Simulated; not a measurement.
## EuMn2As2: which magnetic order is lowest

A self-consistent run ends on one state, which hangs on the start. Several orders of EuMn2As2 are therefore started and their energies compared.

Calculated with an electronic-structure code; PBE with U = 6 eV on Eu f; plane-wave spin-polarised DFT, collinear, default PAW files, self-consistent single point.

Report form: the programs' logs are mostly left out.

In doubt: couplings from runs with rigid moments are approximate, which bears on exchange couplings and what follows from them.

## (1) Set-up

Symmetry: P-3m1, No. 164, trigonal system. Conventional cell: a = 4.287 Å, b = 4.287 Å, c = 7.225 Å, α = 90.00°, β = 90.00°, γ = 120.00°. Nearest to Eu lie 6 As at 3.11 Å. Mn has 4 As at 2.60 to 2.62 Å nearest. Nearest to As lie 4 Mn at 2.60 to 2.62 Å and 3 Eu at 3.11 Å. Farther neighbours are not listed.

As a file:

```cif
data_structure
_symmetry_space_group_name_H-M 'P-3m1'
_symmetry_Int_Tables_number 164
_cell_length_a 4.2870
_cell_length_b 4.2870
_cell_length_c 7.2250
_cell_angle_alpha 90.000
_cell_angle_beta 90.000
_cell_angle_gamma 120.000
_cell_volume 114.99
loop_
_atom_site_label
_atom_site_type_symbol
_atom_site_symmetry_multiplicity
_atom_site_Wyckoff_symbol
_atom_site_fract_x
_atom_site_fract_y
_atom_site_fract_z
_atom_site_occupancy
Eu1 Eu 1 a 0.00000 0.00000 0.00000 1
Mn1 Mn 2 d 0.33333 0.66667 0.62000 1
As1 As 2 d 0.33333 0.66667 0.26000 1
```

## (2) Run 1 (ferro +++)

The first start has every moment pointing the same way.

The input, input.yaml:

```yaml
crystal:
  lattice:
    - [4.287, 0.0, 0.0]
    - [-2.1435, 3.712650906, 0.0]
    - [0.0, 0.0, 7.225]
  atoms:
    - { symbol: Eu, position: [0.0, 0.0, 0.0], spin: 7.0 }
    - { symbol: Mn, position: [0.3333333333, 0.6666666667, 0.62], spin: 3.5 }
    - { symbol: Mn, position: [0.6666666667, 0.3333333333, 0.38], spin: 3.5 }
    - { symbol: As, position: [0.3333333333, 0.6666666667, 0.26] }
    - { symbol: As, position: [0.6666666667, 0.3333333333, 0.74] }
magnetization:
  spin_polarized: true
kpoints:
  mp_grid: { grid: [10, 10, 6] }
hamiltonian:
  xc: pbe
  hubbard: { sites: [{ species: Eu, l: f, u_eff: 6.0 }] }
scf:
  occupations: { method: fermi_dirac, width: 0.1 }
  lower_state_search: "off"
checkpoint:
  write: ground.run
  compress: false
  write_wavefunctions: false
  write_every: 100000
```

Started as:

```console
dft run input.yaml --threads 4 --pin off --max-ram 8192MiB --backend cpu --events-out ev --progress --plain --runs-dir out
```

Elapsed: 21 s, on 4 threads of Arm Neoverse V2, shared host; peak memory 1.1 GiB; 78 s of CPU time.

Site moment by atom:

| atom | site moment (μB) |
| --- | --- |
| Eu1 | 6.94 |
| Mn2 | 3.81 |
| Mn3 | 3.81 |
| As4 | -0.06 |
| As5 | -0.06 |

The run ends ferromagnetic, with moments up to 6.94 μB.

## (3) Run 2 (antiferro q=(0,1/2,1/2) +−+−−+)

Wavevectors q are in fractions of the reciprocal vectors of the first cell as typed.

Opposed moments come next.

The cell is doubled to 10 atoms to hold this order.

input.yaml, the sections that differ from step 2:

```yaml
crystal:
  lattice:
    - [4.287, 0.0, 0.0]
    - [-4.287, 7.425301812, 0.0]
    - [-2.1435, 3.712650906, 7.225]
  atoms:
    - { symbol: Eu, position: [0.0, 0.0, 0.0], spin: 7.0 }
    - { symbol: Eu, position: [0.0, 0.5, 0.0], spin: -7.0 }
    - { symbol: Mn, position: [0.3333333333, 0.0233333333, 0.62], spin: 3.5 }
    - { symbol: Mn, position: [0.3333333333, 0.5233333333, 0.62], spin: -3.5 }
    - { symbol: Mn, position: [0.6666666667, 0.9766666666, 0.38], spin: -3.5 }
    - { symbol: Mn, position: [0.6666666667, 0.4766666666, 0.38], spin: 3.5 }
    - { symbol: As, position: [0.3333333333, 0.2033333333, 0.26] }
    - { symbol: As, position: [0.3333333333, 0.7033333333, 0.26] }
    - { symbol: As, position: [0.6666666667, 0.7966666666, 0.74] }
    - { symbol: As, position: [0.6666666667, 0.2966666666, 0.74] }
kpoints:
  mp_grid: { grid: [10, 5, 10] }
# magnetization, hamiltonian, scf, checkpoint: as in step 2
```

It took 2.7 min on 4 threads; peak memory 4.8 GiB.

Site moment by atom:

| atom | site moment (μB) |
| --- | --- |
| Eu1 | 6.88 |
| Eu2 | -6.88 |
| Mn3 | 3.84 |
| Mn4 | -3.84 |
| Mn5 | -3.83 |
| Mn6 | 3.83 |
| As7 | 0.01 |
| As8 | -0.01 |
| As9 | 0.00 |
| As10 | 0.00 |

The run ends antiferromagnetic, with moments up to 6.88 μB, 116 meV an atom below the first run in free energy.

## (4) Start 3: antiferro q=(0,1/2,0) +−+−−+

The density is converged from the given moments; the state reached depends on that start.

This order needs a doubled cell of 10 atoms.

This run holds the same structure in another cell (c 8.401 → 7.225 Å, α 59.3 → 90.0°, β 104.8 → 90.0°).

input.yaml, the sections that differ from step 3:

```yaml
crystal:
  lattice:
    - [4.287, 0.0, 0.0]
    - [-4.287, 7.425301812, 0.0]
    - [0.0, 0.0, 7.225]
  atoms:
    - { symbol: Eu, position: [0.0, 0.0, 0.0], spin: 7.0 }
    - { symbol: Eu, position: [0.0, 0.5, 0.0], spin: -7.0 }
    - { symbol: Mn, position: [0.3333333333, 0.3333333334, 0.62], spin: 3.5 }
    - { symbol: Mn, position: [0.3333333333, 0.8333333333, 0.62], spin: -3.5 }
    - { symbol: Mn, position: [0.6666666667, 0.1666666666, 0.38], spin: -3.5 }
    - { symbol: Mn, position: [0.6666666667, 0.6666666666, 0.38], spin: 3.5 }
    - { symbol: As, position: [0.3333333333, 0.3333333334, 0.26] }
    - { symbol: As, position: [0.3333333333, 0.8333333333, 0.26] }
    - { symbol: As, position: [0.6666666667, 0.1666666666, 0.74] }
    - { symbol: As, position: [0.6666666667, 0.6666666666, 0.74] }
kpoints:
  mp_grid: { grid: [10, 5, 6] }
# magnetization, hamiltonian, scf, checkpoint: as in step 3
```

Elapsed: 1.9 min, on 4 threads; peak memory 3.9 GiB.

Site moment by atom:

| atom | site moment (μB) |
| --- | --- |
| Eu1 | 6.89 |
| Eu2 | -6.89 |
| Mn3 | 3.84 |
| Mn4 | -3.84 |
| Mn5 | -3.84 |
| Mn6 | 3.84 |
| As7 | 0.01 |
| As8 | -0.01 |
| As9 | -0.01 |
| As10 | 0.01 |

The run ends antiferromagnetic, with moments up to 6.89 μB, 113 meV an atom below the first run in free energy.

## (5) Start 4: antiferro q=(0,0,1/2) +−+−−+

A self-consistent run from these starting moments shows which magnetic state they lead to.

The cell is doubled to 10 atoms to hold this order.

This run holds the same structure in another cell (b 8.574 → 4.287 Å, c 7.225 → 14.450 Å).

input.yaml, the sections that differ from step 4:

```yaml
crystal:
  lattice:
    - [4.287, 0.0, 0.0]
    - [-2.1435, 3.712650906, 0.0]
    - [0.0, 0.0, 14.45]
  atoms:
    - { symbol: Eu, position: [0.0, 0.0, 0.0], spin: 7.0 }
    - { symbol: Eu, position: [0.0, 0.0, 0.5], spin: -7.0 }
    - { symbol: Mn, position: [0.3333333333, 0.6666666667, 0.31], spin: 3.5 }
    - { symbol: Mn, position: [0.3333333333, 0.6666666667, 0.81], spin: -3.5 }
    - { symbol: Mn, position: [0.6666666667, 0.3333333333, 0.19], spin: -3.5 }
    - { symbol: Mn, position: [0.6666666667, 0.3333333333, 0.69], spin: 3.5 }
    - { symbol: As, position: [0.3333333333, 0.6666666667, 0.13] }
    - { symbol: As, position: [0.3333333333, 0.6666666667, 0.63] }
    - { symbol: As, position: [0.6666666667, 0.3333333333, 0.37] }
    - { symbol: As, position: [0.6666666667, 0.3333333333, 0.87] }
kpoints:
  mp_grid: { grid: [10, 10, 3] }
# magnetization, hamiltonian, scf, checkpoint: as in step 4
```

Wall time 24 s (4 threads); peak memory 1.9 GiB.

The run ends antiferromagnetic, with moments up to 6.87 μB, 128 meV an atom below the first run in free energy.

## (6) Start 5: antiferro q=(0,1/2,0) +−+−+−

This order needs a doubled cell of 10 atoms.

input.yaml, the sections that differ from step 5:

```yaml
crystal:
  lattice:
    - [4.287, 0.0, 0.0]
    - [-4.287, 7.425301812, 0.0]
    - [0.0, 0.0, 7.225]
  atoms:
    - { symbol: Eu, position: [0.0, 0.0, 0.0], spin: 7.0 }
    - { symbol: Eu, position: [0.0, 0.5, 0.0], spin: -7.0 }
    - { symbol: Mn, position: [0.3333333333, 0.3333333334, 0.62], spin: 3.5 }
    - { symbol: Mn, position: [0.3333333333, 0.8333333333, 0.62], spin: -3.5 }
    - { symbol: Mn, position: [0.6666666667, 0.1666666666, 0.38], spin: 3.5 }
    - { symbol: Mn, position: [0.6666666667, 0.6666666666, 0.38], spin: -3.5 }
    - { symbol: As, position: [0.3333333333, 0.3333333334, 0.26] }
    - { symbol: As, position: [0.3333333333, 0.8333333333, 0.26] }
    - { symbol: As, position: [0.6666666667, 0.1666666666, 0.74] }
    - { symbol: As, position: [0.6666666667, 0.6666666666, 0.74] }
kpoints:
  mp_grid: { grid: [10, 5, 6] }
# magnetization, hamiltonian, scf, checkpoint: as in step 5
```

The job ended after 3.8 min (4 threads; peak memory 4 GiB; 15 min of CPU time).

The run ends antiferromagnetic, with moments up to 6.88 μB, 74.4 meV an atom below the first run in free energy.

## (7) Run 6 (antiferro q=(0,0,1/2) +−+−+−)

This order needs a doubled cell of 10 atoms.

input.yaml, the sections that differ from step 6:

```yaml
crystal:
  lattice:
    - [4.287, 0.0, 0.0]
    - [-2.1435, 3.712650906, 0.0]
    - [0.0, 0.0, 14.45]
  atoms:
    - { symbol: Eu, position: [0.0, 0.0, 0.0], spin: 7.0 }
    - { symbol: Eu, position: [0.0, 0.0, 0.5], spin: -7.0 }
    - { symbol: Mn, position: [0.3333333333, 0.6666666667, 0.31], spin: 3.5 }
    - { symbol: Mn, position: [0.3333333333, 0.6666666667, 0.81], spin: -3.5 }
    - { symbol: Mn, position: [0.6666666667, 0.3333333333, 0.19], spin: 3.5 }
    - { symbol: Mn, position: [0.6666666667, 0.3333333333, 0.69], spin: -3.5 }
    - { symbol: As, position: [0.3333333333, 0.6666666667, 0.13] }
    - { symbol: As, position: [0.3333333333, 0.6666666667, 0.63] }
    - { symbol: As, position: [0.6666666667, 0.3333333333, 0.37] }
    - { symbol: As, position: [0.6666666667, 0.3333333333, 0.87] }
kpoints:
  mp_grid: { grid: [10, 10, 3] }
# magnetization, hamiltonian, scf, checkpoint: as in step 6
```

Run time: 46 s. Hardware: 4 threads; peak memory 1.8 GiB.

The run ends antiferromagnetic, with moments up to 6.89 μB, 4.44 meV an atom below the first run in free energy.

## (8) The states side by side

Lowest of the starts tried; no proof of the ground state. Ranking, by row:

| typed order | final state | order kept | energy over the lowest (meV an atom) | energy (meV a magnetic atom) | largest moment (μB) | net moment (μB a cell) | atoms |
| --- | --- | --- | --- | --- | --- | --- | --- |
| antiferro q=(0,0,1/2) +-+--+ | antiferromagnetic | yes | 0 | 0 | 6.867 | 0 | 10 |
| antiferro q=(0,1/2,1/2) +-+--+ | antiferromagnetic | yes | 11.8 | 19.66 | 6.884 | 0 | 10 |
| antiferro q=(0,1/2,0) +-+--+ | antiferromagnetic | yes | 14.18 | 23.64 | 6.885 | 0 | 10 |
| antiferro q=(0,1/2,0) +-+-+- | antiferromagnetic | yes | 53.26 | 88.77 | 6.884 | 0 | 10 |
| antiferro q=(0,0,1/2) +-+-+- | antiferromagnetic | yes | 123.2 | 205.4 | 6.886 | 0 | 10 |
| ferro +++ | ferromagnetic | yes | 127.7 | 212.8 | 6.936 | 15.46 | 5 |

## (9) Check by the couplings

Couplings from a run on the lowest state (rigid moments), the nearest shells, then any above a tenth of the largest J:

| pair | distance (Å) | mean J (meV) | range within the shell (meV) |
| --- | --- | --- | --- |
| Mn–Mn | 3.02 | -43.0 | 0 |
| Eu–Mn | 3.70 | -0.820 | 0 |
| Eu–Eu | 4.29 | 0.255 | 0 |
| Mn–Mn | 4.29 | -7.85 | 0 |
| Eu–Mn | 5.12 | 1.12 | 0 |
| Mn–Mn | 5.25 | -1.24 | 0 |
| Eu–Mn | 5.66 | 0.883 | 0 |
| Mn–Mn | 6.02 | -0.778 | 0 |

With E = −Σ J e·e over ordered pairs, summed pair by pair out to 7.93 Å, the orders cost (meV a magnetic atom):

| typed order | self-consistent | from the couplings |
| --- | --- | --- |
| antiferro q=(0,0,1/2) +-+--+ | 0.0 | 0.0 |
| antiferro q=(0,1/2,1/2) +-+--+ | 19.7 | 17.6 |
| antiferro q=(0,1/2,0) +-+--+ | 23.6 | 18.8 |
| antiferro q=(0,1/2,0) +-+-+- | 88.8 | 68.1 |
| antiferro q=(0,0,1/2) +-+-+- | 205.4 | 169.0 |
| ferro +++ | 212.8 | 174.8 |

## (10) Results

- lowest state found: antiferromagnetic (typed antiferro q=(0,0,1/2) +−+−−+)
- largest site moment in that state: 6.87 μB
- net moment a cell in that state: 0 μB
- next state: antiferromagnetic, 19.7 meV a magnetic atom higher

In words: Of the runs that finished, the antiferromagnetic state from the start «antiferro q=(0,0,1/2) +−+−−+» lies lowest, with moments up to 6.87 μB, 20 meV a magnetic atom below the next, another antiferromagnetic state. The moments on Eu and Mn change by no more than 3 % between the orders, so they keep their size. A coupling run on the lowest state with moments reads a negative rotation (-43 meV a cell at q = (0.00, 0.10, 0.00) of its cell, a point of a coarse mesh), so another order, collinear or not, may lie lower; for orders in the ranking the self-consistent energies outweigh this reading. The couplings rank the orders as the self-consistent runs do; the largest miss is 38.0 meV, on an order at 213 meV. These are free energies at a smearing of 0.1 eV; extrapolated to zero width the step to the next state is 15.0 meV a magnetic atom.

What this leaves open: The k meshes of the cells are not all equivalent, which blurs small differences. Only free energies at a smearing of 0.1 eV are compared; with states at the Fermi level the differences shift at zero width. Only 6 distinct collinear end states were compared; further patterns, canted and longer-period orders are not in the ranking. The cell is a database entry; whether it is the phase that this substance takes at low temperature was not checked, so the results belong to this structure alone. The program's own search for lower states was off in the run that this rests on. The 4f shell is half filled, so it carries no orbital moment to first order.

[Logs and program files are shortened in this print: banners, set-up blocks, solver, clock and traceback lines can be left out without a mark of their own.]

[Logs are printed without paths, hosts, clocks, repeated set-up lines and the standing remarks that a program may print on its own settings, such as how far it seeks lower states.]

[Hosts, paths, dates, database ids (printed as entryN), source tags and the programs' standing remarks are cut or masked in the printed files.]

[Where a cell is said to come from a database of computed structures, the database is the Materials Project.]
